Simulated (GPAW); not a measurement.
# Cost against accuracy in the optics of CdF2

Settings are changed, step by step, from a base run on CdF2.

Calculated with GPAW 26.7.0; DFT, PBE, plane-wave PAW (GPAW data sets), scalar-relativistic, RPA, optical limit.

### Step 1. The structure

It takes space group Fm-3m (No. 225, cubic). The conventional cell has a = 5.388 Å, b = 5.388 Å, c = 5.388 Å, α = 90.00°, β = 90.00°, γ = 90.00°. Cd has 8 F at 2.33 Å nearest. Nearest to F lie 4 Cd at 2.33 Å. Farther neighbours and most contacts between anions are not listed.

### Step 2. Ground state

First the ground state: is it a metal or has it a gap?

This step: DFT, PBE, plane-wave PAW (GPAW data sets), scalar-relativistic, ground state (GPAW 26.7.0).

gs.py

```python
from ase import Atoms
from ase.dft.bandgap import bandgap
from gpaw import GPAW, PW, FermiDirac

atoms = Atoms(['Cd', 'F', 'F'],
              cell=[[0.000000000000, 2.694000000000, 2.694000000000],
                    [2.694000000000, 0.000000000000, 2.694000000000],
                    [2.694000000000, 2.694000000000, 0.000000000000]],
              scaled_positions=[[0.000000000000, 0.000000000000, 0.000000000000],
                                [0.750000000000, 0.750000000000, 0.750000000000],
                                [0.250000000000, 0.250000000000, 0.250000000000]],
              pbc=[True, True, True])
atoms.calc = GPAW(mode=PW(500), xc='PBE', kpts={'size': (7, 7, 7), 'gamma': True},
                  occupations=FermiDirac(0.05), maxiter=150, txt='gs.txt')
print('energy (eV)', atoms.get_potential_energy())
print('Fermi level (eV)', atoms.calc.get_fermi_level())
print('valence electrons', atoms.calc.get_number_of_electrons())
print('gap (eV)', bandgap(atoms.calc, output=None)[0])
print('direct gap (eV)', bandgap(atoms.calc, direct=True, output=None)[0])
atoms.calc.write('gs.gpw')
```

On the command line:

```bash
$ OMP_NUM_THREADS=1 python gs.py
```

Numbers of over 12 decimals in the logs are rounded to 6 here.

What it wrote:

```text
__  _  _
 | _ |_)|_||  |
 |__||  | ||/\| - 26.7.0

Versions:
  Python: 3.12.14
  ASE:    3.29.0
  Numpy:  2.5.5
  Scipy:  1.18.1
  Libxc:  7.0.0

Input parameters:
  mode=PW(ecut=500.0),
  kpts=MonkhorstPack(size=(7, 7, 7), gamma=True),
  maxiter=150,
  occupations=Occupations(name='fermi-dirac', width=0.05, fixmagmom=False),
  xc=XC(name='PBE')

Diagonalizing LCAO Hamiltonian
Converting LCAO to pw mode

[...]
|         15 |        14.527 |     0.000 |
|         16 |        14.527 |     0.000 |

Gap: 3.127 eV
Transition (v -> c):
  (s=0, k=9, n=12, [0.43, 0.29, -0.29]) -> (s=0, k=0, n=13, [0.00, 0.00, 0.00])
Direct/indirect transitions are different
Direct gap: 3.533 eV
Transition at: (s=0, k=0, n=12, [0.00, 0.00, 0.00])

--- standard output ---
energy (eV) -10.761612
Fermi level (eV) 2.886481
valence electrons 26.0
gap (eV) 3.126815
direct gap (eV) 3.532927
[key lines of the parts left out:]
Converged in 8 steps
Free energy:     -10.761612
dipole moment: (-17.348600, -17.348600, -17.348600)  # |e|*Ang
```

Run time: 5 s. Hardware: 1 thread of Arm Neoverse V2, shared host; peak memory 0.14 GiB.

Numbers from this step:

- energy: -10.76 eV
- Fermi energy: 2.886 eV
- gap on the k-mesh: 3.127 eV
- direct gap on the mesh: 3.533 eV
- electrons: 26

There is a gap, 3.13 eV on this mesh (points off the mesh can give less), so no carriers' term is needed.

### Step 3. Bands for the response

The response needs many more empty bands than the density does.

This step: DFT, PBE, plane-wave PAW (GPAW data sets), scalar-relativistic, bands at fixed density (GPAW 26.7.0).

nscf.py

```python
from ase.dft.bandgap import bandgap
from gpaw import GPAW, FermiDirac

calc = GPAW('gs.gpw').fixed_density(kpts={'size': (16, 16, 16), 'gamma': True}, nbands=40, convergence={'bands': 34},
                                    occupations=FermiDirac(0.001), txt='nscf.txt')
print('gap (eV)', bandgap(calc, output=None)[0])
print('direct gap (eV)', bandgap(calc, direct=True, output=None)[0])
print('top band over the Fermi level (eV)', min(calc.get_eigenvalues(kpt=k)[33] for k in range(len(calc.get_ibz_k_points()))) - calc.get_fermi_level())
calc.write('full.gpw', mode='all')
```

On the command line:

```bash
$ OMP_NUM_THREADS=1 python nscf.py
```

What it wrote:

```text
Diagonalizing LCAO Hamiltonian
Converting LCAO to pw mode
convergence criteria:
- Maximum integral of absolute [eigenst]ate change: 4e-08 eV^2 / valence electron
maximum number of iterations: 150

SCF iterations
|iter     |      energy | eigst |  dens |
|iter:   1||             | +3.26 |       |
|iter:   2||             | +1.70 |       |
|iter:   3||             | +0.66 |       |
[...]
|iter:  12||             | -6.18 |       |
|iter:  13||             | -6.85 |       |
|iter:  14||             | -7.40c|       |
SCF steps: 14
  __  _  _
 | _ |_)|_||  |
 |__||  | ||/\| - 26.7.0

Versions:
  Python: 3.12.14
  ASE:    3.29.0
  Numpy:  2.5.5
  Scipy:  1.18.1
  Libxc:  7.0.0

Input parameters:
  mode=PW(ecut=500.0),
  convergence={'bands': 34},
  gpts=array([20, 20, 20]),
  kpts=MonkhorstPack(size=(16, 16, 16), gamma=True),
  maxiter=150,
  nbands=40,
  occupations=Occupations(name='fermi-dirac', width=0.001, fixmagmom=False),
  parallel={},
  xc=XC(name='PBE')

--- standard output ---
gap (eV) 3.070354
direct gap (eV) 3.532927
top band over the Fermi level (eV) 34.351329
```

The job ended after 96 s (1 thread; peak memory 0.27 GiB).

Numbers from this step:

```
gap on the k-mesh : 3.070 eV
```

### Step 4. Dielectric function, RPA

Transitions between filled and empty bands, summed over the zone, give the optical response, so mesh, band count and broadening shape it.

The induced potential is part of this response.

This step: DFT, PBE, plane-wave PAW (GPAW data sets), scalar-relativistic, RPA, optical limit (GPAW 26.7.0).

df.py

```python
from gpaw.response.df import DielectricFunction

df = DielectricFunction('full.gpw', frequencies={'type': 'nonlinear', 'domega0': 0.03, 'omega2': 8},
                        ecut=50,
                        eta=0.15,
                        nbands=34,
                        txt='df.txt')
for direction in ['x']:
    df.get_dielectric_function(xc='RPA', direction=direction, filename=f'df_{direction}.csv')
```

On the command line:

```bash
$ OMP_NUM_THREADS=1 python df.py
```

What it wrote:

```text
Using integrator: PointIntegrator
NonLinearFrequencyDescriptor(from 0.000 to 61.014 eV, 490 points)
Nonperiodic BCs:  [False False False]
Using integrator: PointIntegrator
NonLinearFrequencyDescriptor(from 0.000 to 61.014 eV, 490 points)
Nonperiodic BCs:  [False False False]

Calculating chi0 body with:
    Ground state adapter containing:
    Number of spins: 1
    Number of kpoints: 4096
    Number of irreducible kpoints: 145
    Number of completely occupied states: 13
    Number of partially occupied states: 13

    Linear response parametrization:
    q_c: [0.0, 0.0, 0.0]
[...]
Calculating chi0 optical extensions with:
    Ground state adapter containing:
    Number of spins: 1
    Number of kpoints: 4096
    Number of irreducible kpoints: 145
    Number of completely occupied states: 13
    Number of partially occupied states: 13

    Linear response parametrization:
    Number of frequency points: 490
    Planewave cutoff: 50.0
    Number of bands: 34
    Number of planewaves: 27
    Broadening (eta): 0.15
Integrating chi0 head and wings.

Symmetries of q_c:
    Direct symmetries (Uq -> q): 48
    Indirect symmetries (TUq -> q): 0
In total 48 allowed symmetries.

145 groups of equivalent kpoints. 96.4599609375% reduction.

Integral kind: spectral function wings
```

Run time: 13 s. Hardware: 1 thread; peak memory 0.24 GiB.

Read-outs, printed or worked out from the files:

| Property | Result |
| --- | --- |
| electronic dielectric constant ε∞, mean over x, y and z (by symmetry where fewer were run) | 2.630 |
| main peak of Im epsilon, first axis | 10.28 eV |

The Im ε, E ∥ x has structure finer than the step of the table below, so its rows give means over 0.5 eV, whole bins alone (the curve runs from 0 to 19.9 eV). Peaks (eV: height): 6.66: 1.39, 10.31: 2.60, 12.42: 2.18, 13.77: 2.39.

Values under the direct gap are tails of Lorentzian lines. Table of Im ε, E ∥ x by photon energy; means over each step:

photon energy (eV), Im ε, E ∥ x and a bar:
```
      0.5       0.00 
      1.0       0.01 
      1.5       0.01 
      2.0       0.02 
      2.5       0.03 
      3.0       0.04 
      3.5       0.09 #
      4.0       0.34 ####
      4.5       0.79 ##########
      5.0       1.03 #############
      5.5       1.14 ###############
      6.0       1.25 ################
      6.5       1.27 ################
      7.0       1.26 ################
      7.5       1.27 ################
      8.0       1.14 ###############
      8.5       1.04 #############
      9.0       1.27 ################
      9.5       1.42 ##################
     10.0       2.22 #############################
     10.5       2.33 ##############################
     11.0       1.42 ##################
     11.5       1.17 ###############
     12.0       1.58 ####################
     12.5       1.95 #########################
     13.0       1.58 ####################
     13.5       2.14 ############################
     14.0       2.28 #############################
     14.5       2.06 ###########################
     15.0       1.51 ###################
     15.5       1.09 ##############
     16.0       1.02 #############
     16.5       0.87 ###########
     17.0       0.68 #########
     17.5       0.87 ###########
     18.0       0.88 ###########
     18.5       0.87 ###########
     19.0       0.82 ###########
     19.5       0.68 #########
```

### Step 5. Broadening, 0.3 eV

The broadening is typed; it stands in for lifetimes and for the finite mesh, and it sets peak heights.

df.py: that of step 4 with these lines changed.

```diff
@@ -4,3 +4,3 @@
                         ecut=50,
-                        eta=0.15,
+                        eta=0.3,
                         nbands=34,
```

On the command line:

```bash
$ OMP_NUM_THREADS=1 python df.py
```

What it wrote:

```text
Using integrator: PointIntegrator
NonLinearFrequencyDescriptor(from 0.000 to 61.014 eV, 490 points)
Nonperiodic BCs:  [False False False]
Using integrator: PointIntegrator
NonLinearFrequencyDescriptor(from 0.000 to 61.014 eV, 490 points)
Nonperiodic BCs:  [False False False]

Calculating chi0 body with:
    Ground state adapter containing:
    Number of spins: 1
    Number of kpoints: 4096
    Number of irreducible kpoints: 145
    Number of completely occupied states: 13
    Number of partially occupied states: 13

    Linear response parametrization:
    q_c: [0.0, 0.0, 0.0]
[...]
Calculating chi0 optical extensions with:
    Ground state adapter containing:
    Number of spins: 1
    Number of kpoints: 4096
    Number of irreducible kpoints: 145
    Number of completely occupied states: 13
    Number of partially occupied states: 13

    Linear response parametrization:
    Number of frequency points: 490
    Planewave cutoff: 50.0
    Number of bands: 34
    Number of planewaves: 27
    Broadening (eta): 0.3
Integrating chi0 head and wings.

Symmetries of q_c:
    Direct symmetries (Uq -> q): 48
    Indirect symmetries (TUq -> q): 0
In total 48 allowed symmetries.

145 groups of equivalent kpoints. 96.4599609375% reduction.

Integral kind: spectral function wings
```

Run time: 12 s. Hardware: 1 thread; peak memory 0.24 GiB.

Numbers from this step:

| Item | Value |
| --- | --- |
| electronic dielectric constant ε∞, mean over x, y and z (by symmetry where fewer were run) | 2.629 |

The Im ε has structure finer than the step of the table below, so its rows give means over 0.5 eV, whole bins alone (the curve runs from 0 to 19.9 eV). Peaks (eV: height): base run 6.66: 1.39, 10.31: 2.60, 12.42: 2.18, 13.77: 2.39; broadening, 0.3 eV 10.31: 2.24, 12.42: 1.88, 13.77: 2.17.

The runs together. Im ε against photon energy; means over each step:

```tsv
photon energy (eV)	base run	broadening, 0.3 eV
0.5	0.00337	0.00671
1.0	0.00703	0.0140
1.5	0.0114	0.0227
2.0	0.0171	0.0340
2.5	0.0258	0.0509
3.0	0.0417	0.0813
3.5	0.0941	0.158
4.0	0.342	0.388
4.5	0.793	0.740
5.0	1.03	0.972
5.5	1.14	1.10
6.0	1.25	1.19
6.5	1.27	1.23
7.0	1.26	1.24
7.5	1.27	1.23
8.0	1.14	1.15
8.5	1.04	1.11
9.0	1.27	1.27
9.5	1.42	1.48
10.0	2.22	2.02
10.5	2.33	2.09
11.0	1.42	1.50
11.5	1.17	1.29
12.0	1.58	1.58
12.5	1.95	1.81
13.0	1.58	1.67
13.5	2.14	2.01
14.0	2.28	2.13
14.5	2.06	1.93
15.0	1.51	1.50
15.5	1.09	1.15
16.0	1.02	1.03
16.5	0.874	0.893
17.0	0.683	0.764
17.5	0.866	0.857
18.0	0.883	0.878
18.5	0.867	0.861
19.0	0.823	0.819
19.5	0.682	0.736
```

ε∞ stays at 2.63 and the main peak stays at 10.3 eV, at about the same cost with the bands' step included (this step alone took 12 s, against 13 s).

### Step 6. Fewer bands

The geometry of step 4 again, with the band count changed.

How many empty bands does the window need?

df.py: that of step 5 with these lines changed.

```diff
@@ -4,4 +4,4 @@
                         ecut=50,
-                        eta=0.3,
-                        nbands=34,
+                        eta=0.15,
+                        nbands=20,
                         txt='df.txt')
```

On the command line:

```bash
$ OMP_NUM_THREADS=1 python df.py
```

What it wrote:

```text
Using integrator: PointIntegrator
NonLinearFrequencyDescriptor(from 0.000 to 42.921 eV, 445 points)
Nonperiodic BCs:  [False False False]
Using integrator: PointIntegrator
NonLinearFrequencyDescriptor(from 0.000 to 42.921 eV, 445 points)
Nonperiodic BCs:  [False False False]

Calculating chi0 body with:
    Ground state adapter containing:
    Number of spins: 1
    Number of kpoints: 4096
    Number of irreducible kpoints: 145
    Number of completely occupied states: 13
    Number of partially occupied states: 13

    Linear response parametrization:
    q_c: [0.0, 0.0, 0.0]
[...]
Calculating chi0 optical extensions with:
    Ground state adapter containing:
    Number of spins: 1
    Number of kpoints: 4096
    Number of irreducible kpoints: 145
    Number of completely occupied states: 13
    Number of partially occupied states: 13

    Linear response parametrization:
    Number of frequency points: 445
    Planewave cutoff: 50.0
    Number of bands: 20
    Number of planewaves: 27
    Broadening (eta): 0.15
Integrating chi0 head and wings.

Symmetries of q_c:
    Direct symmetries (Uq -> q): 48
    Indirect symmetries (TUq -> q): 0
In total 48 allowed symmetries.

145 groups of equivalent kpoints. 96.4599609375% reduction.

Integral kind: spectral function wings
```

Elapsed: 7.3 s, on 1 thread; peak memory 0.24 GiB.

Numbers from this step:

```
electronic dielectric constant ε∞, mean over x, y and z (by symmetry where fewer were run) : 2.458
```

The runs together. Table of Im ε by photon energy; read off at these points:

```tsv
photon energy (eV)	base run	fewer bands
0.00	0	0
0.50	0.00335	0.00332
1.00	0.00701	0.00693
1.50	0.0113	0.0112
2.00	0.0170	0.0169
2.50	0.0255	0.0252
3.00	0.0408	0.0404
3.50	0.0857	0.0849
4.00	0.330	0.328
4.50	0.791	0.784
5.00	1.04	1.03
5.50	1.16	1.15
6.00	1.27	1.25
6.50	1.26	1.25
6.66	1.39	1.38
7.00	1.18	1.17
7.50	1.27	1.25
8.00	1.19	1.17
8.50	1.02	1.01
9.00	1.30	1.29
9.50	1.38	1.38
10.00	2.24	2.25
10.31	2.59	2.61
10.50	2.39	2.41
11.00	1.40	1.41
11.50	1.14	1.15
12.00	1.54	1.56
12.42	2.18	-
12.50	2.09	-
13.00	1.52	-
13.50	2.15	-
13.77	2.39	-
14.00	2.27	-
14.50	2.06	-
15.00	1.46	-
15.50	1.07	-
16.00	1.02	-
16.50	0.891	-
17.00	0.659	-
17.50	0.873	-
17.72	0.952	-
18.00	0.870	-
18.50	0.865	-
19.00	0.827	-
19.50	0.665	-
```

ε∞ goes from 2.63 to 2.46 and the main peak stays at 10.3 eV, at about the same cost with the bands' step included (this step alone took 7.3 s, against 13 s).

The most distinct maxima of the Im ε (base run) lie at 6.66, 10.31, 12.42 and 13.77 eV, the highest at 10.3 eV. 

### Step 7. Scissors of 2 eV

A scissors shift moves all empty bands up rigidly, as a cheap stand-in for the quasiparticle correction.

df.py: that of step 6 with these lines changed.

```diff
@@ -5,3 +5,4 @@
                         eta=0.15,
-                        nbands=20,
+                        nbands=34,
+                        eshift=2,
                         txt='df.txt')
```

On the command line:

```bash
$ OMP_NUM_THREADS=1 python df.py
```

What it wrote:

```text
Using integrator: PointIntegrator
NonLinearFrequencyDescriptor(from 0.000 to 61.014 eV, 490 points)
Nonperiodic BCs:  [False False False]
Using integrator: PointIntegrator
NonLinearFrequencyDescriptor(from 0.000 to 61.014 eV, 490 points)
Nonperiodic BCs:  [False False False]

Calculating chi0 body with:
    Ground state adapter containing:
    Number of spins: 1
    Number of kpoints: 4096
    Number of irreducible kpoints: 145
    Number of completely occupied states: 13
    Number of partially occupied states: 13

    Linear response parametrization:
    q_c: [0.0, 0.0, 0.0]
[...]
Calculating chi0 optical extensions with:
    Ground state adapter containing:
    Number of spins: 1
    Number of kpoints: 4096
    Number of irreducible kpoints: 145
    Number of completely occupied states: 13
    Number of partially occupied states: 13

    Linear response parametrization:
    Number of frequency points: 490
    Planewave cutoff: 50.0
    Number of bands: 34
    Number of planewaves: 27
    Broadening (eta): 0.15
Integrating chi0 head and wings.

Symmetries of q_c:
    Direct symmetries (Uq -> q): 48
    Indirect symmetries (TUq -> q): 0
In total 48 allowed symmetries.

145 groups of equivalent kpoints. 96.4599609375% reduction.

Integral kind: spectral function wings
```

Elapsed: 13 s, on 1 thread; peak memory 0.24 GiB.

Numbers from this step:

- electronic dielectric constant ε∞, mean over x, y and z (by symmetry where fewer were run): 2.366
- main peak of Im epsilon, first axis: 12.27 eV

The Im ε has structure finer than the step of the table below, so its rows give means over 0.5 eV, whole bins alone (the curve runs from 0 to 19.9 eV). Peaks (eV: height): base run 6.66: 1.39, 10.31: 2.60, 12.42: 2.18, 13.77: 2.39; scissors of 2 eV 8.64: 1.39, 12.26: 2.60, 14.40: 2.18, 15.73: 2.39.

The runs together. Table of Im ε by photon energy; means over each step:

```tsv
photon energy (eV)	base run	scissors of 2 eV
0.5	0.00337	0.00154
1.0	0.00703	0.00313
1.5	0.0114	0.00486
2.0	0.0171	0.00680
2.5	0.0258	0.00909
3.0	0.0417	0.0119
3.5	0.0941	0.0156
4.0	0.342	0.0208
4.5	0.793	0.0290
5.0	1.03	0.0446
5.5	1.14	0.0969
6.0	1.25	0.345
6.5	1.27	0.794
7.0	1.26	1.03
7.5	1.27	1.14
8.0	1.14	1.25
8.5	1.04	1.27
9.0	1.27	1.26
9.5	1.42	1.27
10.0	2.22	1.14
10.5	2.33	1.04
11.0	1.42	1.27
11.5	1.17	1.42
12.0	1.58	2.22
12.5	1.95	2.33
13.0	1.58	1.42
13.5	2.14	1.17
14.0	2.28	1.59
14.5	2.06	1.95
15.0	1.51	1.59
15.5	1.09	2.14
16.0	1.02	2.29
16.5	0.874	2.07
17.0	0.683	1.51
17.5	0.866	1.09
18.0	0.883	1.02
18.5	0.867	0.876
19.0	0.823	0.687
19.5	0.682	0.867
```

ε∞ goes from 2.63 to 2.37 and the main peak goes from 10.3 to 12.3 eV, at about the same cost with the bands' step included (this step alone took 13 s, against 13 s).

(Continued in part 2 of 2.)

[Machine, clock and banner lines and Python warnings are left out of the logs.]

[Logs are printed without paths, hosts, clocks, repeated set-up lines and the standing remarks that a program may print on its own settings, such as how far it seeks lower states.]

[Hosts, paths, dates, database ids (printed as entryN), source tags and the programs' standing remarks are cut or masked in the printed files.]
